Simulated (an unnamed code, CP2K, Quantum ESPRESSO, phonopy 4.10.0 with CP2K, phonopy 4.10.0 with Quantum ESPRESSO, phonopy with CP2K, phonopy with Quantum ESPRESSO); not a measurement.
**SiC (Moissanite 3C): what a setting does to phonons from forces**

Which setting is enough for the force constants of SiC (Moissanite 3C)?

Method: DFT PBE, scalar-relativistic, plane waves, JTH PAW pseudopotentials (first level), in Quantum ESPRESSO 7.5.

### Step 1. The starting structure

Symmetry: F-43m, No. 216, cubic system. The conventional cell has a = 4.358 Å, b = 4.358 Å, c = 4.358 Å, α = 90.00°, β = 90.00°, γ = 90.00°. Si has 4 C at 1.89 Å nearest. Nearest to C lie 4 Si at 1.89 Å. Farther neighbours are not listed.

### Step 2. A first look

A cheap run with smearing and empty bands tells whether the crystal has a gap, which sets the smearing width and the k meshes later on.

This step: DFT PBE, scalar-relativistic, plane waves, PAW; PAW set soft_1 (unnamed code).

input.yaml reads:

```yaml
crystal:
  lattice:
    - [0.0, 2.179, 2.179]
    - [2.179, 0.0, 2.179]
    - [2.179, 2.179, 0.0]
  atoms:
    - { symbol: Si, position: [0.0, 0.0, 0.0] }
    - { symbol: C, position: [0.25, 0.25, 0.25] }
kpoints:
  mp_grid: { grid: [8, 8, 8] }
hamiltonian:
  xc: pbe
  pseudopotentials: { kind: paw, paw: { folder: soft_1 } }
scf:
  occupations: { method: gaussian, width: 0.1 }
output:
  forces: true
  stress: true
  eigenvalues: true
```

Run with:

```bash
$ dft run input.yaml --threads 2 --pin off --max-ram 5120MiB --backend cpu --events-out ev --progress --plain --runs-dir out
```

Numbers of over 12 decimals in the logs are rounded to 6 here.

The log of the run:

```text
Engine: dft, aarch64-unknown-linux-gnu
Pseudopotentials: kind: paw
Pseudopotential: Si, paw, valence charge 4, recommended cutoff 420 eV (normal), soft_1/Si.paw
Pseudopotential: C, paw, valence charge 4, recommended cutoff 420 eV (normal), soft_1/C.paw
Functional definition: PBE
  parameter kappa = 0.804
  parameter beta = 0.066725
  exchange = pbe_x(kappa = kappa, mu = beta*pi^2/3)
  correlation = pbe_c(beta = beta)
Crystal: 2 atoms, lattice volume = 20.692 Å³
Basis set: ecut = 420 eV, 411 PW (Γ), exchange–correlation on 48×48×48 points (8 copies of the dense FFT grid, shifted against one another)
Bands: 8, of which v1, the nominal top of the filled ones, is band 4 counted from 1 (3 counted from 0)
Symmetry: 24 space group operations
Space group: F-43m (ITA 216), of the structure as read, at distance tolerance 2.7e-5 Å
k-points: 29 of 512 (time reversal used)
[...]
E_aug_tail   = 0.000051  (compensation charges beyond the density's cutoff)
  E_ewald      = -284.783780
  E_smearing   = -0.000000  (= −TS)
  E_closure    = 0.000000  (closes the sum)
  Σ components = -887.158611   (vs F -887.158611, Δ=0.00e0)
--- Forces (eV/Å), atoms counted from 1 ---
  atom   1  Si     0.00000000    -0.00000000     0.00000000
  atom   2  C     -0.00000000    -0.00000000    -0.00000000
  max |Σ_I F_I| component: 1.48e-16 eV/Å
--- Stress (GPa, compression-positive) ---
        3.275902       0.000000      -0.000000
        0.000000       3.275902       0.000000
       -0.000000       0.000000       3.275902
  P = ⅓ Tr σ = 3.2759 GPa (32.759 kbar)
--- Band table (eV; the first three rows and the last of 29) ---
  k-point 0: bands = ["-5.9257", "9.4826", "9.4826", "9.4826", "15.6875", "16.7877", "16.7877", "16.7877"]
  k-point 1: bands = ["-5.6212", "7.9977", "9.2813", "9.2813", "15.9374", "17.1382", "17.1382", "17.3039"]
  k-point 2: bands = ["-4.7306", "5.1882", "8.8755", "8.8755", "15.4611", "17.3879", "17.3879", "18.8171"]
  k-point 28: bands = ["-0.6762", "2.4558", "4.4919", "4.7926", "14.6899", "18.9131", "18.9344", "19.2533"]
[key lines of the parts left out:]
SCF converged after 7 iterations
Free energy (F): -887.158611 eV
Fermi energy:    10.162125 eV
```

It took 0.56 s on 2 threads of Arm Neoverse V1, shared host; peak memory 0.24 GiB; 0.99 s of CPU time.

Worked out from the results:

```
pressure          : 3.276 GPa
gap on the k-mesh : 1.359 eV
volume per atom   : 10.35 Å³
```

A gap of 1.4 eV opens on this mesh, so the crystal is taken as an insulator; the start stands at 3.3 GPa.

### Step 3. The level's own cell, Quantum ESPRESSO PBE

A level has its own equilibrium cell, which is sought here; levels that aren't relaxed below take the first one's cell. Plane waves with JTH PAW potentials: the basis doesn't move with the atoms and converges with the cutoff.

This step: DFT PBE, scalar-relativistic, plane waves, JTH PAW pseudopotentials (Quantum ESPRESSO 7.5).

relax.py reads:

```python
import os
import numpy as np
from ase.io import read, write
from ase.calculators.espresso import Espresso, EspressoProfile
from ase.constraints import FixSymmetry
from ase.optimize import BFGS
from ase.filters import FrechetCellFilter

def calculator(label):
    return Espresso(profile=EspressoProfile(command='mpirun -n 2 pw.x -nk 2', pseudo_dir=os.path.abspath('pseudo')), directory=label,
                    pseudopotentials={'Si': 'Si.upf', 'C': 'C.upf'}, kpts=(10, 10, 10),
                    input_data=dict(ecutwfc=68.0, ecutrho=340.0, occupations='smearing', smearing='gaussian', degauss=0.002, conv_thr=1e-10,
                                    mixing_beta=0.7, electron_maxstep=200, tprnfor=True, tstress=True))

atoms = read('POSCAR')
atoms.set_constraint(FixSymmetry(atoms, symprec=1e-3))
atoms.calc = calculator('relax')
opt = BFGS(FrechetCellFilter(atoms), trajectory='relax.traj')
if not opt.run(fmax=0.002, steps=80):
    raise RuntimeError('relaxation not converged')
print('cell', atoms.cell.cellpar().round(4), 'volume per atom', round(atoms.get_volume() / len(atoms), 4))
```

POSCAR reads:

```
Si C 
 1.0000000000000000
     0.0000000000000000    2.1789999999999998    2.1789999999999998
     2.1789999999999998    0.0000000000000000    2.1789999999999998
     2.1789999999999998    2.1789999999999998    0.0000000000000000
 Si  C  
   1   1
Direct
  0.0000000000000000  0.0000000000000000 -0.0000000000000000
  0.2500000000000000  0.2500000000000000  0.2500000000000000
```

Run with:

```bash
$ python relax.py
```

The log of the run:

```text
[clock times left out]
Step          Energy          fmax
BFGS:    0     -887.114171        0.184817
BFGS:    1     -887.115416        0.128558
BFGS:    2     -887.116439        0.002329
BFGS:    3     -887.116439        0.000019
cell [ 3.0951  3.0951  3.0951 60.     60.     60.    ] volume per atom 10.4832
```

Step by step:

```csv
step,energy less that of the first step (eV),volume (Å³)
1,0.0000,20.69
2,-0.0012,20.77
3,-0.0023,20.96
4,-0.0023,20.97
```

| conventional cell, symmetrised | before | after | change |
| --- | --- | --- | --- |
| a (Å) | 4.358 | 4.377 | +0.4 % |
| b (Å) | 4.358 | 4.377 | +0.4 % |
| c (Å) | 4.358 | 4.377 | +0.4 % |
| volume (Å³/atom) | 10.35 | 10.48 | +1.3 % |

The relaxed structure:

```xyz
2
Lattice="0.0000 2.1886 2.1886 2.1886 0.0000 2.1886 2.1886 2.1886 0.0000" Properties=species:S:1:pos:R:3 pbc="T T T"
Si    0.0000    0.0000    0.0000
C     1.0943    1.0943    1.0943
```

Worked out from the results:

* volume per atom: 10.48 Å³

The cutoff is raised for this step, since the stress converges more slowly than the forces and a low one would shrink the cell.

### Step 4. Forces on displaced atoms, Quantum ESPRESSO PBE (own cell)

At the zone centre all cells move alike, so single atoms of the unit cell are moved, by 0.02 Å along the few directions that symmetry leaves unlike. A plane-wave run of another program serves as the yardstick of the series.

forces.py reads:

```python
import os
import numpy as np
from ase.io import read, write
from ase.calculators.espresso import Espresso, EspressoProfile
from glob import glob

def calculator(label):
    return Espresso(profile=EspressoProfile(command='mpirun -n 2 pw.x -nk 2', pseudo_dir=os.path.abspath('pseudo')), directory=label,
                    pseudopotentials={'Si': 'Si.upf', 'C': 'C.upf'}, kpts=(10, 10, 10),
                    input_data=dict(ecutwfc=50.0, ecutrho=250.0, occupations='smearing', smearing='gaussian', degauss=0.002, conv_thr=1e-10,
                                    mixing_beta=0.7, electron_maxstep=200, tprnfor=True, tstress=False))

forces = []
for name in sorted(glob('POSCAR-*')):
    atoms = read(name, format='vasp')
    atoms.calc = calculator(name.replace('POSCAR', 'disp'))
    forces.append(atoms.get_forces())
    print(name, 'energy', round(atoms.get_potential_energy(), 6), 'eV  largest force', round(float(abs(forces[-1]).max()), 5), 'eV/A', flush=True)
np.save('forces.npy', np.array(forces))
```

POSCAR reads:

```
Si C 
 1.0000000000000000
     0.0000000000000000    2.1885921000000006    2.1885921000000006
     2.1885921000000006    0.0000000000000000    2.1885921000000010
     2.1885921000000006    2.1885921000000015    0.0000000000000000
 Si  C  
   1   1
Direct
  0.0000000000000000  0.0000000000000000  0.0000000000000000
  0.2500000000000000  0.2500000000000001  0.2500000000000000
```

displace.py reads:

```python
import phonopy
from phonopy.interface.calculator import read_crystal_structure, write_supercells_with_displacements

cell, info = read_crystal_structure('POSCAR', interface_mode='vasp')
ph = phonopy.Phonopy(cell, supercell_matrix=[1, 1, 1], primitive_matrix='P')
ph.generate_displacements(distance=0.02)
write_supercells_with_displacements('vasp', ph.supercell, ph.supercells_with_displacements)
ph.save('phonopy_disp.yaml')
print(len(ph.supercells_with_displacements), 'displaced supercells of', len(ph.supercell), 'atoms')
```

Run with:

```bash
$ python displace.py
$ python forces.py
```

The log of the run:

```text
POSCAR-001 energy -887.101343 eV  largest force 0.26257 eV/A
POSCAR-002 energy -887.101216 eV  largest force 0.26652 eV/A
```

The largest force component is 0.27 eV/Å. The forces are taken at 50 Ry, well under the cutoff of the relaxation, so they carry a larger basis error.

### Step 5. Force constants by phonopy, Quantum ESPRESSO PBE (own cell)

Forces over shifts give the constants, symmetry fills in the rest, and the drift of the forces is removed so that the acoustic modes vanish at Γ.

phonons.py reads:

```python
import numpy as np
import phonopy

ph = phonopy.load('phonopy_disp.yaml', produce_fc=False, is_nac=False)
f = np.load('forces.npy')
ph.forces = f - f.mean(axis=1, keepdims=True)
ph.produce_force_constants()
ph.symmetrize_force_constants()
ph.run_qpoints([[0, 0, 0]])
print('THz', np.round(ph.qpoints.frequencies[0], 3))
ph.set_irreps([0, 0, 0], degeneracy_tolerance=0.05)
ph.show_irreps()
```

Run with:

```bash
$ python phonons.py
```

The log of the run:

```text
THz [-0.    -0.     0.    23.312 23.312 23.312]

-------------------------------
  Irreducible representations
-------------------------------
q-point: [0. 0. 0.]
Point group: -43m
Point group at q-point: -43m

Original rotation matrices:

     1         2         3         4         5         6
 --------  --------  --------  --------  --------  --------
  1  0  0   0  1  0   0  0  1  -1 -1 -1  -1 -1 -1   1  0  0
  0  1  0   0  0  1  -1 -1 -1   1  0  0   0  0  1  -1 -1 -1
  0  0  1  -1 -1 -1   1  0  0   0  1  0   0  1  0   0  0  1

     7         8         9        10        11        12
 --------  --------  --------  --------  --------  --------
  0  1  0   0  0  1  -1 -1 -1   1  0  0   0  1  0   0  0  1
  1  0  0   0  1  0   1  0  0   0  1  0   0  0  1  -1 -1 -1
 -1 -1 -1   1  0  0   0  0  1  -1 -1 -1   1  0  0   0  1  0

    13        14        15        16        17        18
 --------  --------  --------  --------  --------  --------
  1  0  0   0  1  0   0  0  1  -1 -1 -1   0  1  0   0  0  1
 -1 -1 -1   1  0  0   0  1  0   0  0  1  -1 -1 -1   1  0  0
  0  1  0   0  0  1  -1 -1 -1   1  0  0   0  0  1  -1 -1 -1

    19        20        21        22        23        24
 --------  --------  --------  --------  --------  --------
 -1 -1 -1   1  0  0   0  0  1  -1 -1 -1   1  0  0   0  1  0
  0  1  0   0  0  1   1  0  0   0  1  0   0  0  1  -1 -1 -1
  1  0  0   0  1  0   0  1  0   0  0  1  -1 -1 -1   1  0  0

Transformation matrix:

 0.000  0.500  0.500
-0.500 -0.500  0.000
 0.500  0.000  0.500

Rotation matrices after transformation matrix:

     E        S4        C2        S4        C2        sgd
 --------  --------  --------  --------  --------  --------
  1  0  0   0  1  0  -1  0  0   0 -1  0   1  0  0   0  1  0
  0  1  0  -1  0  0   0 -1  0   1  0  0   0 -1  0   1  0  0
  0  0  1   0  0 -1   0  0  1   0  0 -1   0  0 -1   0  0  1

    C2        sgd       C3        sgd       C3        S4
 --------  --------  --------  --------  --------  --------
 -1  0  0   0 -1  0   0  0  1   0  0 -1   0  0  1   0  0 -1
  0  1  0  -1  0  0   1  0  0   0  1  0  -1  0  0   0 -1  0
  0  0 -1   0  0  1   0  1  0  -1  0  0   0 -1  0   1  0  0

    C3        sgd       C3        S4        C3        S4
 --------  --------  --------  --------  --------  --------
  0  0 -1   0  0  1   0  0 -1   0  0  1   0  1  0  -1  0  0
  1  0  0   0  1  0  -1  0  0   0 -1  0   0  0  1   0  0 -1
  0 -1  0   1  0  0   0  1  0  -1  0  0   1  0  0   0  1  0

    C3        sgd       C3        sgd       C3        S4
 --------  --------  --------  --------  --------  --------
  0 -1  0   1  0  0   0 -1  0   1  0  0   0  1  0  -1  0  0
  0  0  1   0  0 -1   0  0 -1   0  0  1   0  0 -1   0  0  1
 -1  0  0   0 -1  0   1  0  0   0  1  0  -1  0  0   0 -1  0

Character table:

  1 (  -0.000): T2
    ( 3,   0.0) ( 1, 180.0) ( 1, 180.0) ( 1, 180.0) ( 1, 180.0) ( 1,   0.0)
    ( 1, 180.0) ( 1,   0.0) ( 0,   0.0) ( 1,   0.0) ( 0,   0.0) ( 1, 180.0)
    ( 0,   0.0) ( 1,   0.0) ( 0,   0.0) ( 1, 180.0) ( 0,   0.0) ( 1, 180.0)
    ( 0,   0.0) ( 1,   0.0) ( 0,   0.0) ( 1,   0.0) ( 0,   0.0) ( 1, 180.0)

  4 (  23.312): T2
    ( 3,   0.0) ( 1, 180.0) ( 1, 180.0) ( 1, 180.0) ( 1, 180.0) ( 1,   0.0)
    ( 1, 180.0) ( 1,   0.0) ( 0,   0.0) ( 1,   0.0) ( 0,   0.0) ( 1, 180.0)
    ( 0,   0.0) ( 1,   0.0) ( 0,   0.0) ( 1, 180.0) ( 0,   0.0) ( 1, 180.0)
    ( 0,   0.0) ( 1,   0.0) ( 0,   0.0) ( 1,   0.0) ( 0,   0.0) ( 1, 180.0)
```

Numbers from this step:

```yaml
highest_optical_zone_centre_mode_no_lo_to_term: 777.6 cm⁻¹
lowest_optical_zone_centre_mode: 777.6 cm⁻¹
```

No LO-TO term; unit eigenvectors of the mass-weighted matrix. Modes at Γ, with each element's share of the kinetic energy:

| mode | frequency (cm⁻¹) | symmetry | Si % | C % |
| --- | --- | --- | --- | --- |
| 1 | 0.0 | T2 | 70 | 30 |
| 2 | 0.0 | T2 | 70 | 30 |
| 3 | 0.0 | T2 | 70 | 30 |
| 4 | 777.6 | T2 | 30 | 70 |
| 5 | 777.6 | T2 | 30 | 70 |
| 6 | 777.6 | T2 | 30 | 70 |

Displacements in mode 6 (777.6 cm⁻¹), the largest set to 1:
```
Si1  0.00 -0.43  0.00
C2   0.00  1.00  0.00
```

The lowest optical mode at Γ lies at 778 cm⁻¹.

### Step 6. Forces on displaced atoms, k mesh 13×13×13

Forces are sums over the zone, so the k mesh is scanned at a fixed cell. Gaussian orbitals (DZVP-MOLOPT-SR-GTH) carry the states and a plane-wave grid the density; both limit the forces.

This step: DFT PBE, Gaussian and plane waves, DZVP-MOLOPT-SR-GTH basis, GTH pseudopotentials (CP2K 2026.2).

forces.py reads:

```python
import os
import numpy as np
from ase.io import read, write
from ase.units import Rydberg
from ase.calculators.cp2k import CP2K
from glob import glob

INP = '''&FORCE_EVAL
 &DFT
  &XC
   &XC_FUNCTIONAL PBE
   &END
  &END
  &MGRID
   REL_CUTOFF 60
  &END
  &QS
   EPS_DEFAULT 1E-12
  &END
  &KPOINTS
   SCHEME MONKHORST-PACK 13 13 13
   GAMMA_CENTERED T
  &END
  &SCF
   EPS_SCF 2E-8
   SCF_GUESS ATOMIC
   ADDED_MOS 8
   &DIAGONALIZATION
   &END
   &MIXING
    METHOD BROYDEN_MIXING
    ALPHA 0.2
    NBUFFER 10
   &END
   &SMEAR
    METHOD FERMI_DIRAC
    ELECTRONIC_TEMPERATURE 300
   &END
  &END
 &END
&END'''

def calculator(label):
    return CP2K(command='mpirun -n 2 cp2k.psmp -s', label=label, xc=None, basis_set='DZVP-MOLOPT-SR-GTH', basis_set_file='BASIS_MOLOPT',
                potential_file='GTH_POTENTIALS', pseudo_potential='GTH-PBE', cutoff=800 * Rydberg, max_scf=200,
                stress_tensor=False, print_level='MEDIUM', inp=INP)

forces = []
for name in sorted(glob('POSCAR-*')):
    atoms = read(name, format='vasp')
    atoms.calc = calculator(name.replace('POSCAR', 'disp'))
    forces.append(atoms.get_forces())
    print(name, 'energy', round(atoms.get_potential_energy(), 6), 'eV  largest force', round(float(abs(forces[-1]).max()), 5), 'eV/A', flush=True)
    atoms.calc.close()
np.save('forces.npy', np.array(forces))
```

POSCAR is that of step 4.

displace.py is that of step 4.

Run with:

```bash
$ python displace.py
$ python forces.py
```

The log of the run:

```text
POSCAR-001 energy -262.494006 eV  largest force 0.26628 eV/A
POSCAR-002 energy -262.494008 eV  largest force 0.26628 eV/A
```

The largest force component is 0.27 eV/Å.

### Step 7. From forces to phonons, k mesh 13×13×13

phonons.py is that of step 5.

Run with:

```bash
$ python phonons.py
```

The log of the run:

```text
THz [-0.    -0.     0.    23.387 23.387 23.387]

-------------------------------
  Irreducible representations
-------------------------------
q-point: [0. 0. 0.]
Point group: -43m
Point group at q-point: -43m

Original rotation matrices:

     1         2         3         4         5         6
 --------  --------  --------  --------  --------  --------
  1  0  0   0  1  0   0  0  1  -1 -1 -1  -1 -1 -1   1  0  0
  0  1  0   0  0  1  -1 -1 -1   1  0  0   0  0  1  -1 -1 -1
  0  0  1  -1 -1 -1   1  0  0   0  1  0   0  1  0   0  0  1

     7         8         9        10        11        12
 --------  --------  --------  --------  --------  --------
[...]
13        14        15        16        17        18
 --------  --------  --------  --------  --------  --------
[...]
19        20        21        22        23        24
[...]
Transformation matrix:

 0.000  0.500  0.500
-0.500 -0.500  0.000
 0.500  0.000  0.500

Rotation matrices after transformation matrix:

     E        S4        C2        S4        C2        sgd
[...]
C2        sgd       C3        sgd       C3        S4
[...]
C3        sgd       C3        S4        C3        S4
 --------  --------  --------  --------  --------  --------
[...]
C3        sgd       C3        sgd       C3        S4
 --------  --------  --------  --------  --------  --------
[...]
0  0  1   0  0 -1   0  0 -1   0  0  1   0  0 -1   0  0  1
 -1  0  0   0 -1  0   1  0  0   0  1  0  -1  0  0   0 -1  0

Character table:

  1 (  -0.000): T2
    ( 3,   0.0) ( 1, 180.0) ( 1, 180.0) ( 1, 180.0) ( 1, 180.0) ( 1,   0.0)
    ( 1, 180.0) ( 1,   0.0) ( 0,   0.0) ( 1,   0.0) ( 0,   0.0) ( 1, 180.0)
    ( 0,   0.0) ( 1,   0.0) ( 0,   0.0) ( 1, 180.0) ( 0,   0.0) ( 1, 180.0)
[...]
4 (  23.387): T2
[...]
( 0,   0.0) ( 1,   0.0) ( 0,   0.0) ( 1, 180.0) ( 0,   0.0) ( 1, 180.0)
    ( 0,   0.0) ( 1,   0.0) ( 0,   0.0) ( 1,   0.0) ( 0,   0.0) ( 1, 180.0)
```

The highest optical mode goes from 777.6 cm⁻¹ in the first run to 780.1 cm⁻¹ in the same cell.

### Step 8. The two compared: Quantum ESPRESSO PBE JTH PAW 50 (own cell) and CP2K PBE DZVP-MOLOPT-SR-GTH 800, k 13x13x13

Modes are matched by rank at each shared wavevector, so modes of unlike symmetry can be paired where their order differs.

Worked out from the results:

```yaml
root_mean_square_difference: 2.51 cm⁻¹
largest_difference: 2.51 cm⁻¹
```

Mode numbers are those of the first run; the acoustic modes at Γ are left out. Frequencies side by side, by row:

```
q (reciprocal lattice)  mode  Quantum ESPRESSO PBE JTH PAW 50 (own cell) (cm⁻¹)  CP2K PBE DZVP-MOLOPT-SR-GTH 800, k 13x13x13 (cm⁻¹)
                 0 0 0     4                                              777.6                                               780.1
                 0 0 0     5                                              777.6                                               780.1
                 0 0 0     6                                              777.6                                               780.1
```

The largest difference on the solved modes is 2.5 cm⁻¹, 0.32 % of the first level's highest frequency.

### Step 9. Displaced cells, k mesh 3×3×3

Edit forces.py of step 6 so:

```diff
@@ -20,3 +20,3 @@
   &KPOINTS
-   SCHEME MONKHORST-PACK 13 13 13
+   SCHEME MONKHORST-PACK 3 3 3
    GAMMA_CENTERED T
```

POSCAR is that of step 6.

displace.py is that of step 6.

Run with:

```bash
$ python displace.py
$ python forces.py
```

The log of the run:

```text
POSCAR-001 energy -261.988819 eV  largest force 0.27078 eV/A
POSCAR-002 energy -261.988821 eV  largest force 0.27079 eV/A
```

The largest force component is 0.27 eV/Å.

(Part 1 of 2 ends here.)

[Host names and launcher messages were left out of these logs when they were recorded.]

[Logs are printed without paths, hosts, clocks, repeated set-up lines and the standing remarks that a program may print on its own settings, such as how far it seeks lower states.]

[Hosts, paths, dates, database ids (printed as entryN), source tags and the programs' standing remarks are cut or masked in the printed files.]
